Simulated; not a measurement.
# Sr_i (6-fold void) (+2) in a 56-atom cell of SrAl2S4 (Cccm), part 2 of 2

Wanted: the geometry of Sr_i (6-fold void) at charge +2 in SrAl2S4 (Cccm), and the states that it brings. We take a cell of 56 host atoms with 1 Sr put in.

Plane-wave PAW DFT, PBEsol and LDA; relaxation and single points of a defect supercell at fixed charge in a uniform background.

So far: The starting structure; Geometry, PBEsol.

### Step 3. Single point on the relaxed structure

Level of this step: plane-wave PAW DFT, PBEsol; single point of a charged defect supercell on the structure relaxed with PBEsol.

The relaxed structure is kept and the sampling changed to a 2×2×2 shifted mesh. This run also reports how far each state near the gap is spread.

The sampling is now a 2×2×2 shifted mesh.

qp2.point/input.yaml reads:

```yaml
crystal:
  checkpoint: "../qp2.relax.run"
  host: checkpoint
total_charge: 2
basis:
  ecutwfc: 420
  xc_grid: 2
hamiltonian:
  xc: pbesol
kpoints:
  mp_grid: { grid: [2, 2, 2], shift: [0.5, 0.5, 0.5] }
scf:
  occupations: { method: fermi_dirac, width: 0.01 }
  max_iter: 60
output:
  forces: true
  eigenvalues: true
  charged_corrections:
    epsilon: [5.15, 4.65, 4.64]
    static_epsilon: [9.32, 8.46, 7.92]
    defect_position: [0.110877, 0.110877, 0.889123]
  eigenstates: { localisation: true }
  populations: true
  band_densities: [{ bands: [v1, v1] }, { bands: [c1, c1] }]
  write_density: true
  write_potential: true
  volumetric_format: npy
checkpoint:
  read: "../qp2.relax.run"
  write: "../qp2.point.run"
  compress: false
  write_wavefunctions: false
  write_every: 100000
```

The run is started by

```bash
$ dft run input.yaml --threads 4 --pin off --max-ram 7536MiB --backend cpu --events-out ev --progress --plain --runs-dir out
```

Numbers of over 12 decimals in the logs are rounded to 6 here.

What it wrote:

```text
[...]
crystal.checkpoint: the structure is that of <dir>, a `relax` run, at its step 8: its result, under pbesol at a charge of 2 e; 57 atoms read, 0 with a starting moment; crystal.structure_sha256 for this input is
[...]
Crystal: 57 atoms, lattice volume = 1277.713 Å³
Basis set: ecut = 420 eV, 24919 PW (Γ), exchange–correlation on 200×162×160 points (8 copies of the dense FFT grid, shifted against one another)
Bands: 221, of which v1, the nominal top of the filled ones, is band 164 counted from 1 (163 counted from 0)
Symmetry: 1 space group operations
[...]
k-points: 4 of 8 (time reversal used)
[...]
Stability of the state it starts from, as read at its close in the unpolarized treatment: not read negative (Ritz values of 1 − χ₀K, real part plus size of imaginary part, from 1.1 to 1.8, by its mixing steps under no symmetry)
[...]
iter 1 solved again at ethr=7.50e-7 eV; its pass at ethr=3.10e-3 eV (dr2=2.46e-3 eV) is discarded
[...]
SCF iter   6: F=-68237.505959 eV  HF=-68237.505959 eV  |F-HF|=1.88e-8  |Δ(HF+E_count)|=   1.92e-7  Δρ=7.14e-7  dr2=1.66e-8  ethr=3.05e-11  ⟨swp⟩=12.0  Hψ=6484  notcnv=0
SCF 1 converged in 6 iterations: F = -68237.505959 eV  dr2 = 1.66e-8
[...]
SCF converged after 6 iterations
Free energy (F): -68237.505959 eV
[...]
Internal energy: -68237.505959 eV  (E = F + TS)
E sigma→0 (E₀):  -68237.505959 eV
Fermi energy:    6.369731 eV
[...]
--- Forces (eV/Å), atoms counted from 1 ---
  atom   1  Sr    -0.00348769    -0.00853565    -0.00309775
  atom   2  Sr     0.00399409    -0.00015070    -0.00337397
  [... 6 atoms left out ...]
  atom   9  Al     0.00923966    -0.00032221    -0.01237121
  [... 17 atoms left out ...]
  atom  27  S      0.02632302     0.01258723     0.00302341
  [... 2 atoms left out ...]
  atom  30  S     -0.01852147    -0.00489464    -0.00020101
  [... 3 atoms left out ...]
  atom  34  S      0.01695417     0.00665613    -0.00160639
  [... 3 atoms left out ...]
  atom  38  S     -0.02524789     0.00041121     0.00605200
  [... 3 atoms left out ...]
  atom  42  S     -0.02418475     0.00515294     0.00950285
  [... 1 atom left out ...]
  atom  44  S     -0.01330967     0.00516198     0.00626441
  atom  45  S      0.01865165     0.00068976     0.01017522
  atom  46  S      0.01888938     0.00581285     0.01336614
  [... 10 atoms left out ...]
  atom  57  Sr     0.00362870    -0.00537617    -0.00518515
  max |Σ_I F_I| component: 3.61e-6 eV/Å
[...]
F Makov-Payne    = n/a  (the rows are of the electrons' constant alone; dft place-levels tells what screens the charge)
[...]
--- Band table (eV) ---
[...]
[... further k-points left out ...]
--- Löwdin populations: 57 sites ---
  site symbol       q [e]
     0     Sr      8.3148
     1     Sr      8.3272
  [... 6 atoms left out ...]
     8     Al      2.4728
  [... 17 atoms left out ...]
    26      S      6.5911
  [... 2 atoms left out ...]
    29      S      6.5910
  [... 3 atoms left out ...]
    33      S      6.5920
  [... 3 atoms left out ...]
    37      S      6.5920
  [... 3 atoms left out ...]
    41      S      6.5911
  [... 1 atom left out ...]
    43      S      6.5907
    44      S      6.5915
    45      S      6.5912
  [... 10 atoms left out ...]
    56     Sr      8.3494
  spilling = 0.012371 (of n_electrons = 328.000000)
--- Band densities, each state counted as filled ---
  window                                       electrons  max residual (eV)  cut levels
  bands: [v1, v1]                               2.000000             3.3e-9           0
  bands: [c1, c1]                               2.000000             4.3e-4           0
```

Run time: 91 s. Hardware: 4 threads of Arm Neoverse V1, shared host; peak memory 4.9 GiB.

Under PBEsol at a 2×2×2 shifted mesh the largest force component on this structure is 0.03 eV/Å.

States next to the filling edge at the first k-point, on the run's own zero (eigenstates.tsv). The participation number counts the atoms that a state is spread over, of 57; bands count from 0.

```
spin  band  energy (eV)  occupation  participation  largest share on  share
both   158        4.330        2.00           20.7               S49   0.12
both   159        4.500        2.00           36.5               S53   0.05
both   160        4.553        2.00           35.1               S36   0.05
both   161        4.612        2.00           32.9               S50   0.05
both   162        4.629        2.00           34.3               S54   0.05
both   163        4.642        2.00           37.3               S29   0.04
both   164        8.063        0.00            9.4              Sr57   0.23
both   165        8.753        0.00           45.4               Sr7   0.05
both   166        8.828        0.00           47.3               Sr3   0.04
both   167        8.864        0.00           46.9               Sr3   0.04
both   168        8.894        0.00           49.9               Sr2   0.04
```

Under PBEsol at the first k-point of a 2×2×2 shifted mesh, the highest filled state is spread over 37 of 57 atoms, and the lowest empty one, 3.42 eV above it, is spread over 9 of 57 atoms.

Valence electrons by atom (Löwdin), nearest atoms first, with the excess over far atoms of the same element, which can also hold differences between inequivalent host sites (the log counts sites from 0):

```
atom  distance from the centre (Å)  electrons  excess
Sr57                          0.30      8.349   0.036
 S30                          2.85      6.591   0.040
 S27                          2.85      6.591   0.040
 S45                          2.95      6.591   0.040
 S46                          2.98      6.591   0.040
 S42                          3.13      6.591   0.040
 S44                          3.15      6.591   0.039
 S38                          3.33      6.592   0.041
```

Smooth density of the highest filled band in the ac plane at fractional y = 0.111, through the centre, with atoms of Sr and Al and S within 0.45 Å of it.

Values in units of 1e-2 Å⁻³, 13 rows by 16 columns, each cell a mean:
```
0.0 0.0 0.0 0.0 0.0 0.1 0.2 0.2 0.1 0.0 0.0 0.0 0.0 0.1 0.2 0.1
0.0 0.0 0.1 0.0 0.0 0.0 0.0 0.0 0.0 0.1 0.1 0.1 0.0 0.0 0.0 0.0
0.2 0.1 0.0 0.0 0.0 0.0 0.0 0.2 0.1 0.1 0.0 0.0 0.0 0.0 0.0 0.2
0.5 0.4 0.1 0.0 0.1 0.1 0.0 0.3 0.5 0.5 0.1 0.0 0.2 0.1 0.0 0.2
0.5 1.0 0.4 0.0 0.2 0.7 0.4 0.1 0.7 0.8 0.4 0.0 0.4 1.3 0.5 0.1
0.1 0.4 0.3 0.0 0.2 0.6 1.3 0.2 0.1 0.4 0.3 0.0 0.1 0.7 0.9 0.2
0.0 0.0 0.0 0.0 0.0 0.3 0.4 0.3 0.0 0.0 0.0 0.0 0.0 0.2 0.3 0.1
0.0 0.0 0.0 0.0 0.0 0.0 0.1 0.0 0.0 0.0 0.0 0.0 0.0 0.0 0.1 0.0
0.0 0.0 0.0 0.0 0.0 0.0 0.0 0.1 0.0 0.0 0.0 0.0 0.0 0.0 0.0 0.1
0.5 0.3 0.0 0.0 0.0 0.0 0.0 0.2 0.3 0.2 0.0 0.0 0.0 0.0 0.0 0.3
0.9 1.0 0.3 0.0 0.2 0.2 0.1 0.1 0.7 0.6 0.2 0.0 0.2 0.4 0.1 0.3
0.5 0.8 0.5 0.0 0.3 1.1 1.0 0.1 0.4 1.1 0.4 0.0 0.1 0.8 0.7 0.1
0.0 0.2 0.1 0.0 0.1 0.6 0.9 0.5 0.0 0.2 0.1 0.0 0.0 0.3 0.4 0.1
```
Columns run along a (14.7 Å), rows up along c (11.9 Å). Atoms in or near the plane, at fractional coordinates: Sr at (0.62, 0.37), Sr at (0.63, 0.87), Al at (0.88, 0.38), Al at (0.88, 0.88), Al at (0.37, 0.37), Al at (0.37, 0.87), S at (0.34, 0.07), S at (0.34, 0.58), S at (0.08, 0.16), S at (0.09, 0.67), S at (0.58, 0.17), S at (0.58, 0.67), Sr at (0.12, 0.87).

Smooth density of the lowest empty band in the ac plane at fractional y = 0.111, through the centre, with atoms of Sr and Al and S within 0.45 Å of it.

Ten steps, logarithmic in the rise over the least value, from '0' (0.00 × 1e-2 Å⁻³) to '9' (4.39 × 1e-2 Å⁻³), each cell a mean:
```
44444444333210001110000000000123455312444
57888887554321012110000000000012343312345
56899899865443112221000000000001232101345
45688468865544311122100000000000123321134
34444367643344321011100000000000012344321
12320257753122332111111000000000001244553
64331146665311222212232210000000000123456
66423114555420121111233221000000111012345
55523311233321222110122111000000122201234
33311321001100233100000111000000012320012
11110111100013444210000001111111100121000
00100000001123454310000001111222221001000
00000000000123343210000000122223332100000
00000000000001233210000110011223332100000
00000000011221001110000122100112221000000
00000000111233310010000001111001111000110
10000000111233432110000000000000000012222
31000000011122333321000000111000000012233
44310000000111222221101210112210000111123
23332100000011111111111111012232100111001
00123310000001110000001221012334431121000
11112321100111110000000121001234554132100
12210122211112212100000000001234555323310
11221012221111222210000000000134555413432
```
Columns run along a (14.7 Å), rows up along c (11.9 Å). Atoms in or near the plane, at fractional coordinates: Sr at (0.62, 0.37), Sr at (0.63, 0.87), Al at (0.88, 0.38), Al at (0.88, 0.88), Al at (0.37, 0.37), Al at (0.37, 0.87), S at (0.34, 0.07), S at (0.34, 0.58), S at (0.08, 0.16), S at (0.09, 0.67), S at (0.58, 0.17), S at (0.58, 0.67), Sr at (0.12, 0.87).

Electrostatic potential energy in the ac plane at fractional y = 0.111, through the centre, with atoms of Sr and Al and S within 0.45 Å of it. With pseudopotentials it is smooth inside the atoms' cores, unlike the true potential.

Ten even steps from '0' (-47 eV) to '9' (10 eV), each cell a mean:
```
98766789999988887889987667899999876788999
98610158999976667899987300368999866667899
98720003789986676689998500015899976786689
99862000489998677668999840001689997677678
99987411478999866667899986212689999876678
76789877788999998778777899877789999998888
52247999899999999998732479999999999999998
73223799999999999999842336999999999999999
97433589999875689999985323799999876789999
99876789999963236999999755799999974358999
99999999999986323699999999999999986435899
99999999999998744689998889999999998766899
99999999999987888899987667899999877788999
99999999999876667899987301378999866667899
99999999999986676689998400016899976786689
99999999999997677678999740001789997677678
99999999999999866668999986212689999876678
77899999999999988778777899877789999998888
42368999999999999998632469999899999999998
52335899999999999999842336999999999999999
85322699999986689999985324799999987899999
99754689999984336899999756899999986468999
99998899999997322689999999999999997546899
98889999999998743589998889999999988877899
```
Columns run along a (14.7 Å; values clipped at the 3rd and 97th percentile), rows up along c (11.9 Å). Atoms in or near the plane, at fractional coordinates: Sr at (0.62, 0.37), Sr at (0.63, 0.87), Al at (0.88, 0.38), Al at (0.88, 0.88), Al at (0.37, 0.37), Al at (0.37, 0.87), S at (0.34, 0.07), S at (0.34, 0.58), S at (0.08, 0.16), S at (0.09, 0.67), S at (0.58, 0.17), S at (0.58, 0.67), Sr at (0.12, 0.87).

### Step 4. Single point on the relaxed structure, LDA

LDA on the same structure is run to see how far the result rests on the functional, though not on the errors that semilocal functionals share; the sampling changes too, to one point at (¼, ¼, ¼), so differences hold both changes. This run also reports how far each state near the gap is spread.

The sampling is now one point at (¼, ¼, ¼).

qp2.lda/input.yaml reads:

```yaml
crystal:
  checkpoint: "../qp2.relax.run"
  host: checkpoint
total_charge: 2
basis:
  ecutwfc: 420
  xc_grid: 2
hamiltonian:
  xc: lda
kpoints:
  mp_grid: { grid: [1, 1, 1], shift: [0.25, 0.25, 0.25] }
scf:
  occupations: { method: fermi_dirac, width: 0.01 }
  max_iter: 60
output:
  forces: true
  eigenvalues: true
  charged_corrections:
    epsilon: [5.15, 4.65, 4.64]
    static_epsilon: [9.32, 8.46, 7.92]
    defect_position: [0.110877, 0.110877, 0.889123]
  eigenstates: { localisation: true }
  populations: true
checkpoint:
  write: "../qp2.lda.run"
  compress: false
  write_wavefunctions: false
  write_every: 100000
```

What it wrote:

```text
[...]
Crystal: 57 atoms, lattice volume = 1277.713 Å³
Basis set: ecut = 420 eV, 24919 PW (Γ), exchange–correlation on 200×162×160 points (8 copies of the dense FFT grid, shifted against one another)
Bands: 221, of which v1, the nominal top of the filled ones, is band 164 counted from 1 (163 counted from 0)
Symmetry: 1 space group operations
[...]
k-points: 1
[...]
SCF iter   1: F=—  HF=-67129.458617 eV  |F-HF|=—  |Δ(HF+E_count)|=         —  Δρ=5.88e-3  dr2=5.74e-1  ethr=1.77e-3  ⟨swp⟩=9.0  Hψ=1188  notcnv=0  defer=43
[...]
SCF iter   8: F=-67129.237216 eV  HF=-67129.237216 eV  |F-HF|=8.53e-9  |Δ(HF+E_count)|=   5.70e-8  Δρ=1.27e-6  dr2=5.03e-8  ethr=3.05e-11  ⟨swp⟩=15.0  Hψ=1512  notcnv=0
SCF 1 converged in 8 iterations: F = -67129.237216 eV  dr2 = 5.03e-8
[...]
SCF converged after 8 iterations
Free energy (F): -67129.237216 eV
[...]
atom  38  S      0.00954964     0.12021718    -0.01854993
  [... 3 atoms left out ...]
  atom  42  S      0.02822273    -0.02297630     0.12099263
  [... 1 atom left out ...]
  atom  44  S     -0.02571027     0.02293512     0.12171153
  atom  45  S     -0.02668158    -0.02350909    -0.12014469
  atom  46  S      0.02346241     0.02308984    -0.12098160
  [... 10 atoms left out ...]
  atom  57  Sr     0.00345009     0.00104436     0.00015829
  max |Σ_I F_I| component: 1.84e-6 eV/Å
[...]
--- Band table (eV) ---
[...]
--- Löwdin populations: 57 sites ---
  site symbol       q [e]
     0     Sr      8.3177
     1     Sr      8.3301
  [... 6 atoms left out ...]
     8     Al      2.4823
  [... 17 atoms left out ...]
    26      S      6.5837
  [... 2 atoms left out ...]
    29      S      6.5832
  [... 3 atoms left out ...]
    33      S      6.5844
  [... 3 atoms left out ...]
    37      S      6.5835
  [... 3 atoms left out ...]
    41      S      6.5829
  [... 1 atom left out ...]
    43      S      6.5828
    44      S      6.5842
    45      S      6.5838
  [... 10 atoms left out ...]
    56     Sr      8.3532
  spilling = 0.012509 (of n_electrons = 328.000000)
[key lines of the parts left out:]
Fermi energy:    6.144968 eV
```

It took 21 s on 4 threads; peak memory 1.7 GiB; 82 s of CPU time.

Under LDA at one point at (¼, ¼, ¼) the largest force component on this structure is 0.14 eV/Å, so it isn't at rest in these settings.

Under LDA at one point at (¼, ¼, ¼), the highest filled state is spread over 36 of 57 atoms, and the lowest empty one, 3.29 eV above it, is spread over 9 of 57 atoms.

From the caveats of place-levels on the PBEsol run of this state at a 2×2×2 shifted mesh, each cut to its opening words:

- charge +2: it parts from the run at its places by a charge that spreads by about 3.8 Å along one vector (1.6 Å or more is wide), by its potential at epsilon [5.15, 4.65, [...]
- charge +2: its displacements don't fall off away from the defect: farther atoms stand 0.069 Å off the host's places

### Step 5. Outcome

| Item | Value |
| --- | --- |
| charge | +2 |
| total moment | none, the run has no spin polarisation |
| energy gained in the first finished relaxation of this state as set up | 2.34 eV, from the start as set up |
| largest displacement from the places given at the start (PBEsol) | 0.57 Å |
| neighbours of Sr57 (PBEsol) | S 3.04, S 3.04, S 3.04, S 3.04, S 3.09, S 3.09, S 3.09, S 3.09 Å |
| highest filled state at the first k-point (PBEsol, 2×2×2 shifted mesh) | spread over 37 of 57 atoms |
| lowest empty state at the first k-point (PBEsol, 2×2×2 shifted mesh) | 3.42 eV above it, spread over 9 of 57 atoms |
| highest filled state at the first k-point (LDA, one point at (¼, ¼, ¼)) | spread over 36 of 57 atoms |
| lowest empty state at the first k-point (LDA, one point at (¼, ¼, ¼)) | 3.29 eV above it, spread over 9 of 57 atoms |

At charge +2 the cell relaxes by 2.34 eV from its start (a figure that depends in part on that start) in its first finished relaxation; after the last one (PBEsol) atoms stand up to 0.57 Å from the places given at the start; at the first k-point (PBEsol, 2×2×2 shifted mesh) the highest filled state is spread over 37 of 57 atoms and the lowest empty one lies 3.42 eV above it. place-levels (PBEsol) holds charge +2 at 0 μB, and puts (+2/+1) at 2.71 eV above the valence top, with a gap of 3.80 eV. The energy fell by 2.336 eV from the randomly displaced start; against the sites as typed, Sr2 ends farthest off, by 0.57 Å, once the mean shift is taken out. Against a neutral run at the same places, place-levels reads the difference in charge as wide (3.84 Å where it is widest against the cell, wide from 1.60 Å); the carrier so read can be that of either run. Limits (PBEsol results): PBEsol makes the gap too small and tends to spread out bound carriers.

[Logs are printed without paths, hosts, clocks, repeated set-up lines and the standing remarks that a program may print on its own settings, such as how far it seeks lower states.]

[Hosts, paths, dates, database ids (printed as entryN), source tags and the programs' standing remarks are cut or masked in the printed files.]

[A defect's name tells the site on which it was built; relaxed atoms can leave that site.]

[For some hosts the program warned that the k-mesh of the response run may be too coarse for force constants and the static dielectric constant; such warnings are not shown here.]
